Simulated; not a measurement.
# Collinear magnetic orders of TlFe2Se2, part 2 of 2

A self-consistent run ends on one state, which hangs on the start. Several orders of TlFe2Se2 are therefore started and their energies compared.

Plane-wave spin-polarised DFT; first run at PBEsol with U = 4.5 eV on Fe d; each input names its own settings.

So far, largest site moment (μB): step 2 (run 1 (ferro ++)) 3.03; step 3 (order 2, typed as antiferro +−) 2.86; step 4 (run 3 (antiferro q=(0,0,1/2) +−+−)) 2.98.

In doubt: warnings of the run leave room for a lower electronic state (step 8), so energies may not be the lowest and differences between runs may mislead; couplings from runs with rigid moments are approximate, which bears on exchange couplings and what follows from them.

## Step 5: Run 4 (antiferro q=(0,1/2,0) +−+−)

Level of this step: PBEsol with U = 4.5 eV on Fe d; plane-wave spin-polarised DFT, collinear, PAW, self-consistent single point; PAW set soft_1.

The density is converged from the given moments; the state reached depends on that start.

To compare like with like, the orbital state of the lowest run so far is carried over.

The cell is doubled to 10 atoms to hold this order.

This run holds the same structure in another cell (b 8.127 → 16.255 Å, c 16.255 → 8.127 Å).

Contents of input.yaml:

```yaml
crystal:
  lattice:
    - [-1.851346, 1.851346, 7.694233]
    - [3.702692, -3.702692, 15.388466]
    - [1.851346, 1.851346, -7.694233]
  atoms:
    - { symbol: Tl, position: [0.0, 0.0, 0.0] }
    - { symbol: Tl, position: [0.0, 0.5, 0.0] }
    - { symbol: Fe, position: [0.75, 0.125, 0.5], spin: 4.0 }
    - { symbol: Fe, position: [0.75, 0.625, 0.5], spin: -4.0 }
    - { symbol: Fe, position: [0.25, 0.375, 0.5], spin: 4.0 }
    - { symbol: Fe, position: [0.25, 0.875, 0.5], spin: -4.0 }
    - { symbol: Se, position: [0.642695, 0.3213475, 0.0] }
    - { symbol: Se, position: [0.642695, 0.8213475, 0.0] }
    - { symbol: Se, position: [0.357305, 0.1786525, 0.0] }
    - { symbol: Se, position: [0.357305, 0.6786525, 0.0] }
magnetization:
  spin_polarized: true
kpoints:
  mp_grid: { grid: [10, 5, 10] }
hamiltonian:
  xc: pbesol
  hubbard:
    occupation_matrices:
      a1_more:
        matrix:
          - [0.9811, 0.0, 0.0, 0.0, 0.0]
          - [0.0, 0.9806, 0.0, 0.0, 0.0]
          - [0.0, 0.0, 0.9806, 0.0, 0.0]
          - [0.0, 0.0, 0.0, 0.9909, 0.0]
          - [0.0, 0.0, 0.0, 0.0, 0.9811]
      a1_less:
        matrix:
          - [0.8757, 0.0, 0.0, 0.0, 0.0]
          - [0.0, 0.1065, 0.0, 0.0, 0.0]
          - [0.0, 0.0, 0.1065, 0.0, 0.0]
          - [0.0, 0.0, 0.0, 0.0627, 0.0]
          - [0.0, 0.0, 0.0, 0.0, 0.6239]
      a2_more:
        matrix:
          - [0.9811, 0.0, 0.0, 0.0, 0.0]
          - [0.0, 0.9806, 0.0, 0.0, 0.0]
          - [0.0, 0.0, 0.9806, 0.0, 0.0]
          - [0.0, 0.0, 0.0, 0.9909, 0.0]
          - [0.0, 0.0, 0.0, 0.0, 0.9811]
      a2_less:
        matrix:
          - [0.8757, 0.0, 0.0, 0.0, 0.0]
          - [0.0, 0.1065, 0.0, 0.0, 0.0]
          - [0.0, 0.0, 0.1065, 0.0, 0.0]
          - [0.0, 0.0, 0.0, 0.0627, 0.0]
          - [0.0, 0.0, 0.0, 0.0, 0.6239]
    sites:
      - { site: 2, l: d, u_eff: 4.5, starting_ns: [{ spin: up, occupation_matrix: a1_more }, { spin: down, occupation_matrix: a1_less }] }
      - { site: 3, l: d, u_eff: 4.5, starting_ns: [{ spin: up, occupation_matrix: a1_less }, { spin: down, occupation_matrix: a1_more }] }
      - { site: 4, l: d, u_eff: 4.5, starting_ns: [{ spin: up, occupation_matrix: a2_more }, { spin: down, occupation_matrix: a2_less }] }
      - { site: 5, l: d, u_eff: 4.5, starting_ns: [{ spin: up, occupation_matrix: a2_less }, { spin: down, occupation_matrix: a2_more }] }
    projectors: ortho-atomic
  pseudopotentials: { kind: paw, paw: { folder: soft_1 }, xc_functional: pbe }
scf:
  occupations: { method: fermi_dirac, width: 0.05 }
  lower_state_search: "off"
checkpoint:
  write: ground.run
  compress: false
  write_wavefunctions: false
  write_every: 100000
```

Command:

```bash
$ dft run input.yaml --threads 4 --pin off --max-ram 8192MiB --backend cpu --events-out ev --progress --plain --runs-dir out
```

Numbers of over 12 decimals in the logs are rounded to 6 here.

What it wrote:

```text
[...]
Crystal: 10 atoms, lattice volume = 210.975 Å³
Basis set: ecut = 420 eV, 4149 PW (Γ), FFT grids on a1+a3, a2+2a3, a3
Bands: 102, of which v1, the nominal top of the filled ones, is band 77 counted from 1 (76 counted from 0)
Symmetry: 4 space group operations
[...]
k-points: 141 of 500
[...]
Starting moments: Σ|m| = 16 μB on 4 of 10 sites
[...]
Free energy (F): -62080.260922 eV
[...]
Internal energy: -62080.248772 eV  (E = F + TS)
E sigma→0 (E₀):  -62080.254847 eV
Entropy (-TS):   -0.012150 eV (-1.215 meV/atom)
Fermi energy:    10.627448 eV
[...]
--- Specified on-site occupations, and those of the state reported ---
  electrons in the specified blocks: 26.7584 specified, 26.7778 found
[...]
Occupation matrices written to <dir>
[key lines of the parts left out:]
SCF converged after 22 iterations
Magnetization: 0.0000 μB (77.0000 up, 77.0000 down)
```

The job ended after 81 s (4 threads of Arm Neoverse V2, shared host; peak memory 4 GiB; 5.4 min of CPU time).

The run ends antiferromagnetic, with moments up to 2.99 μB, 1.98 meV an atom below the first run in free energy.

## Step 6: Run 5 (ferro ++)

A self-consistent run from these starting moments shows which magnetic state they lead to.

The same order again, its shells started from the orbital state of the lowest run.

Contents of input.yaml:

```yaml
crystal:
  lattice:
    - [-1.851346, 1.851346, 7.694233]
    - [1.851346, -1.851346, 7.694233]
    - [1.851346, 1.851346, -7.694233]
  atoms:
    - { symbol: Tl, position: [0.0, 0.0, 0.0] }
    - { symbol: Fe, position: [0.75, 0.25, 0.5], spin: 4.0 }
    - { symbol: Fe, position: [0.25, 0.75, 0.5], spin: 4.0 }
    - { symbol: Se, position: [0.642695, 0.642695, 0.0] }
    - { symbol: Se, position: [0.357305, 0.357305, 0.0] }
magnetization:
  spin_polarized: true
kpoints:
  mp_grid: { grid: [10, 10, 10] }
hamiltonian:
  xc: pbesol
  hubbard:
    occupation_matrices:
      a1_more:
        matrix:
          - [0.971, 0.0051, 0.0, 0.0005, 0.0]
          - [0.0051, 0.9783, 0.0, -0.0031, 0.0]
          - [0.0, 0.0, 0.9814, 0.0, 0.0022]
          - [0.0005, -0.0031, 0.0, 0.988, 0.0]
          - [0.0, 0.0, 0.0022, 0.0, 0.9759]
      a1_less:
        matrix:
          - [0.9123, 0.0092, 0.0, 0.0152, 0.0]
          - [0.0092, 0.1185, 0.0, -0.0123, 0.0]
          - [0.0, 0.0, 0.1282, 0.0, 0.1032]
          - [0.0152, -0.0123, 0.0, 0.0719, 0.0]
          - [0.0, 0.0, 0.1032, 0.0, 0.5689]
      a2_more:
        matrix:
          - [0.971, 0.0051, 0.0, 0.0005, 0.0]
          - [0.0051, 0.9783, 0.0, -0.0031, 0.0]
          - [0.0, 0.0, 0.9814, 0.0, 0.0022]
          - [0.0005, -0.0031, 0.0, 0.988, 0.0]
          - [0.0, 0.0, 0.0022, 0.0, 0.9759]
      a2_less:
        matrix:
          - [0.9123, 0.0092, 0.0, 0.0152, 0.0]
          - [0.0092, 0.1185, 0.0, -0.0123, 0.0]
          - [0.0, 0.0, 0.1282, 0.0, 0.1032]
          - [0.0152, -0.0123, 0.0, 0.0719, 0.0]
          - [0.0, 0.0, 0.1032, 0.0, 0.5689]
    sites:
      - { site: 1, l: d, u_eff: 4.5, starting_ns: [{ spin: up, occupation_matrix: a1_more }, { spin: down, occupation_matrix: a1_less }] }
      - { site: 2, l: d, u_eff: 4.5, starting_ns: [{ spin: up, occupation_matrix: a2_more }, { spin: down, occupation_matrix: a2_less }] }
    projectors: ortho-atomic
  pseudopotentials: { kind: paw, paw: { folder: soft_1 }, xc_functional: pbe }
scf:
  occupations: { method: fermi_dirac, width: 0.05 }
  lower_state_search: "off"
checkpoint:
  write: ground.run
  compress: false
  write_wavefunctions: false
  write_every: 100000
```

What it wrote:

```text
Warning: crystal.symmetry: narrowed to the stabiliser of the occupation matrices — unitary ops 16 → 4; lowered by the specified shells (site 1, l: d), (site 2, l: d); largest admitted image defect 4.4e-16, smallest excluded 1.0e-1 — at a splitting's scale: the group the occupation matrices' own texture admits
[...]
Crystal: 5 atoms, lattice volume = 105.487 Å³
[...]
Free energy (F): -31040.120569 eV
[...]
Internal energy: -31040.107564 eV  (E = F + TS)
E sigma→0 (E₀):  -31040.114066 eV
Entropy (-TS):   -0.013005 eV (-2.601 meV/atom)
Fermi energy:    10.613190 eV
[...]
--- Specified on-site occupations, and those of the state reported ---
  electrons in the specified blocks: 13.3888 specified, 13.3793 found
[...]
Occupation matrices written to <dir>
[key lines of the parts left out:]
SCF converged after 27 iterations
Magnetization: 6.6806 μB (41.8403 up, 35.1597 down)
```

The job ended after 97 s (4 threads; peak memory 2.3 GiB).

The run ends ferromagnetic, with moments up to 3.03 μB.

It ends on the same state as the earlier run of this order.

## Step 7: Run 6 (antiferro q=(0,0,1/2) +−+−)

An open shell under U can end in several orbital states, so this order is run again from the occupation matrices of the lowest run so far.

input.yaml, as its differences from that of step 6:

```diff
@@ -4,9 +4,14 @@
     - [1.851346, -1.851346, 7.694233]
-    - [1.851346, 1.851346, -7.694233]
+    - [3.702692, 3.702692, -15.388466]
   atoms:
     - { symbol: Tl, position: [0.0, 0.0, 0.0] }
-    - { symbol: Fe, position: [0.75, 0.25, 0.5], spin: 4.0 }
-    - { symbol: Fe, position: [0.25, 0.75, 0.5], spin: 4.0 }
+    - { symbol: Tl, position: [0.0, 0.0, 0.5] }
+    - { symbol: Fe, position: [0.75, 0.25, 0.25], spin: 4.0 }
+    - { symbol: Fe, position: [0.75, 0.25, 0.75], spin: -4.0 }
+    - { symbol: Fe, position: [0.25, 0.75, 0.25], spin: 4.0 }
+    - { symbol: Fe, position: [0.25, 0.75, 0.75], spin: -4.0 }
     - { symbol: Se, position: [0.642695, 0.642695, 0.0] }
+    - { symbol: Se, position: [0.642695, 0.642695, 0.5] }
     - { symbol: Se, position: [0.357305, 0.357305, 0.0] }
+    - { symbol: Se, position: [0.357305, 0.357305, 0.5] }
 magnetization:
@@ -14,3 +19,3 @@
 kpoints:
-  mp_grid: { grid: [10, 10, 10] }
+  mp_grid: { grid: [10, 10, 5] }
 hamiltonian:
@@ -48,4 +53,6 @@
     sites:
-      - { site: 1, l: d, u_eff: 4.5, starting_ns: [{ spin: up, occupation_matrix: a1_more }, { spin: down, occupation_matrix: a1_less }] }
-      - { site: 2, l: d, u_eff: 4.5, starting_ns: [{ spin: up, occupation_matrix: a2_more }, { spin: down, occupation_matrix: a2_less }] }
+      - { site: 2, l: d, u_eff: 4.5, starting_ns: [{ spin: up, occupation_matrix: a1_more }, { spin: down, occupation_matrix: a1_less }] }
+      - { site: 3, l: d, u_eff: 4.5, starting_ns: [{ spin: up, occupation_matrix: a1_less }, { spin: down, occupation_matrix: a1_more }] }
+      - { site: 4, l: d, u_eff: 4.5, starting_ns: [{ spin: up, occupation_matrix: a2_more }, { spin: down, occupation_matrix: a2_less }] }
+      - { site: 5, l: d, u_eff: 4.5, starting_ns: [{ spin: up, occupation_matrix: a2_less }, { spin: down, occupation_matrix: a2_more }] }
     projectors: ortho-atomic
```

What it wrote:

```text
Warning: crystal.symmetry: narrowed to the stabiliser of the occupation matrices — unitary ops 8 → 2, anti-unitary 8 → 2; lowered by the specified shells (site 2, l: d), (site 3, l: d), (site 4, l: d), (site 5, l: d); largest admitted image defect 4.4e-16, smallest excluded 1.0e-1 — at a splitting's scale: the group the occupation matrices' own texture admits
[...]
SCF iter  35: F=—  HF=-62080.214011 eV  |F-HF|=—  |Δ(HF+E_count)|=   2.37e-4  Δρ=5.56e-5 (↑5.56e-5 ↓5.56e-5)  dr2=2.30e-6  dr2_m=3.35e-6  M=0.000 μB ∫|m|=12.935 μB  β_m=0.19  ethr=1.58e-9  ⟨swp⟩=3.8  Hψ=60644  notcnv=0  defer=4164
SCF iter  36: F=—  HF=-62080.213679 eV  |F-HF|=—  |Δ(HF+E_count)|=   3.32e-4  Δρ=5.11e-5 (↑5.11e-5 ↓5.11e-5)  dr2=1.80e-6  dr2_m=2.88e-6  M=0.000 μB ∫|m|=12.935 μB  β_m=1.00  ethr=1.49e-9  ⟨swp⟩=4.0  Hψ=63173  notcnv=0  defer=4164
Error: SIGTERM received: cancelled by the caller after 36 completed SCF iterations
```

Elapsed: 4.1 min, on 4 threads; peak memory 6.3 GiB.

Residual by cycle:

cycle, log10 residual and a bar from the least value:
```
        1        1.4 ##############################
        4       -0.6 #####################
        7       -2.0 ################
       11       -2.8 ############
       14       -4.4 ######
       17       -5.4 #
       20       -5.5 #
       23       -5.4 #
       26       -5.6 #
       30       -5.5 #
       33       -5.6 #
       36       -5.7
```

The run was cut off at its time limit.

After 36 cycles the residual stands at 1.8e-6.

The program's message: “Error: SIGTERM received: cancelled by the caller after 36 completed SCF iterations”

## Step 8: Start 7: antiferro +−

The same order again, its shells started from the orbital state of the lowest run.

Contents of input.yaml:

```yaml
crystal:
  lattice:
    - [-1.851346, 1.851346, 7.694233]
    - [1.851346, -1.851346, 7.694233]
    - [1.851346, 1.851346, -7.694233]
  atoms:
    - { symbol: Tl, position: [0.0, 0.0, 0.0] }
    - { symbol: Fe, position: [0.75, 0.25, 0.5], spin: 4.0 }
    - { symbol: Fe, position: [0.25, 0.75, 0.5], spin: -4.0 }
    - { symbol: Se, position: [0.642695, 0.642695, 0.0] }
    - { symbol: Se, position: [0.357305, 0.357305, 0.0] }
magnetization:
  spin_polarized: true
kpoints:
  mp_grid: { grid: [10, 10, 10] }
hamiltonian:
  xc: pbesol
  hubbard:
    occupation_matrices:
      a1_more:
        matrix:
          - [0.971, 0.0051, 0.0, 0.0005, 0.0]
          - [0.0051, 0.9783, 0.0, -0.0031, 0.0]
          - [0.0, 0.0, 0.9814, 0.0, 0.0022]
          - [0.0005, -0.0031, 0.0, 0.988, 0.0]
          - [0.0, 0.0, 0.0022, 0.0, 0.9759]
      a1_less:
        matrix:
          - [0.9123, 0.0092, 0.0, 0.0152, 0.0]
          - [0.0092, 0.1185, 0.0, -0.0123, 0.0]
          - [0.0, 0.0, 0.1282, 0.0, 0.1032]
          - [0.0152, -0.0123, 0.0, 0.0719, 0.0]
          - [0.0, 0.0, 0.1032, 0.0, 0.5689]
      a2_more:
        matrix:
          - [0.971, 0.0051, 0.0, 0.0005, 0.0]
          - [0.0051, 0.9783, 0.0, -0.0031, 0.0]
          - [0.0, 0.0, 0.9814, 0.0, 0.0022]
          - [0.0005, -0.0031, 0.0, 0.988, 0.0]
          - [0.0, 0.0, 0.0022, 0.0, 0.9759]
      a2_less:
        matrix:
          - [0.9123, 0.0092, 0.0, 0.0152, 0.0]
          - [0.0092, 0.1185, 0.0, -0.0123, 0.0]
          - [0.0, 0.0, 0.1282, 0.0, 0.1032]
          - [0.0152, -0.0123, 0.0, 0.0719, 0.0]
          - [0.0, 0.0, 0.1032, 0.0, 0.5689]
    sites:
      - { site: 1, l: d, u_eff: 4.5, starting_ns: [{ spin: up, occupation_matrix: a1_more }, { spin: down, occupation_matrix: a1_less }] }
      - { site: 2, l: d, u_eff: 4.5, starting_ns: [{ spin: up, occupation_matrix: a2_less }, { spin: down, occupation_matrix: a2_more }] }
    projectors: ortho-atomic
  pseudopotentials: { kind: paw, paw: { folder: soft_1 }, xc_functional: pbe }
scf:
  occupations: { method: fermi_dirac, width: 0.05 }
  lower_state_search: "off"
checkpoint:
  write: ground.run
  compress: false
  write_wavefunctions: false
  write_every: 100000
```

What it wrote:

```text
[...]
Crystal: 5 atoms, lattice volume = 105.487 Å³
Basis set: ecut = 420 eV, 2077 PW (Γ), FFT grids on a1+a3, a2+a3, a3
Bands: 51, of which v1, the nominal top of the filled ones, is band 39 counted from 1 (38 counted from 0)
Symmetry: 2 space group operations
k-points: 282 of 1000 (time reversal used)
[...]
Free energy (F): -31039.878289 eV
[...]
Internal energy: -31039.846834 eV  (E = F + TS)
E sigma→0 (E₀):  -31039.862562 eV
Entropy (-TS):   -0.031455 eV (-6.291 meV/atom)
Fermi energy:    10.606862 eV
[...]
--- Specified on-site occupations, and those of the state reported ---
  electrons in the specified blocks: 13.3888 specified, 13.4521 found
[...]
Occupation matrices written to <dir>
[key lines of the parts left out:]
SCF converged after 39 iterations
Magnetization: -0.0002 μB (38.4999 up, 38.5001 down)
```

Elapsed: 3.6 min, on 4 threads; peak memory 2.4 GiB; 14 min of CPU time.

The run ends antiferromagnetic, with moments up to 2.86 μB, 48.5 meV an atom above the first run in free energy.

It ends on the same state as the earlier run of this order.

## Step 9: Energies of the orders

Lowest of the starts tried; no proof of the ground state. Ranking, by row:

```
               typed order        final state  order kept  energy over the lowest (meV an atom)  energy (meV a magnetic atom)  largest moment (μB)  net moment (μB a cell)  atoms
antiferro q=(0,1/2,0) +-+-  antiferromagnetic         yes                                     0                             0                2.987                       0     10
                  ferro ++      ferromagnetic         yes                                 1.978                         4.946                3.035                   6.681      5
antiferro q=(0,0,1/2) +-+-  antiferromagnetic         yes                                 4.871                         12.18                2.979                       0     10
              antiferro +-  antiferromagnetic         yes                                 50.43                         126.1                2.862                       0      5
```

## Step 10: Check by the couplings

Couplings from a run on the lowest state (rigid moments), for some of the shells:

```
 pair  distance (Å)  mean J (meV)  range within the shell (meV)
Fe–Fe          2.62          11.2                            26
Fe–Fe          3.70         -2.86                           1.4
Fe–Fe          5.24         0.314                             0
Fe–Fe          5.85         0.315                           1.1
Fe–Fe          7.41         0.644                           1.1
Fe–Fe          7.69       -0.0890                          0.55
Fe–Fe          7.85         0.202                          0.42
Fe–Fe          8.13        -0.231                          0.30
```

With E = −Σ J e·e over ordered pairs, summed pair by pair out to 10.68 Å, the orders cost (meV a magnetic atom):

```
               typed order  self-consistent  from the couplings
antiferro q=(0,1/2,0) +-+-              0.0                 0.0
                  ferro ++              4.9                18.3
antiferro q=(0,0,1/2) +-+-             12.2                39.3
              antiferro +-            126.1               112.2
```

## Step 11: What came out

| Quantity | Value |
| --- | --- |
| lowest state found | antiferromagnetic (typed antiferro q=(0,1/2,0) +−+−) |
| largest site moment in that state | 2.99 μB |
| net moment a cell in that state | 0 μB |
| next state | ferromagnetic, 4.95 meV a magnetic atom higher |

**Reading.** Of the runs that finished, the antiferromagnetic state from the start «antiferro q=(0,1/2,0) +−+−» lies lowest, with moments up to 2.99 μB, 4.9 meV a magnetic atom below the next, a ferromagnetic state. The moments on Fe change by no more than 6 % between the orders, so they keep their size. The couplings rank the orders as the self-consistent runs do; the largest miss is 27.1 meV, on an order at 12.2 meV. These are free energies at a smearing of 0.05 eV.

What this leaves open: Only free energies at a smearing of 0.05 eV are compared; with states at the Fermi level the differences shift at zero width. Only the starts of this study were tried; further patterns, canted and longer-period orders are not in the ranking. The cell is a computed entry of a database, at its computed volume; whether it is the phase that this substance takes at low temperature was not checked, so the results belong to this structure alone. The program's own search for lower states was off in the run that this rests on. This state has no gap, for one spin at least. Whether the real crystal is a metal was not checked: correlation or a distortion that this level or cell lacks can open a gap in such compounds, and a U can create order in a metal.

[Logs and program files are shortened in this print: banners, set-up blocks, solver, clock and traceback lines can be left out without a mark of their own.]

[Logs are printed without paths, hosts, clocks, repeated set-up lines and the standing remarks that a program may print on its own settings, such as how far it seeks lower states.]

[Hosts, paths, dates, database ids (printed as entryN), source tags and the programs' standing remarks are cut or masked in the printed files.]

[Where a cell is said to come from a database of computed structures, the database is the Materials Project.]
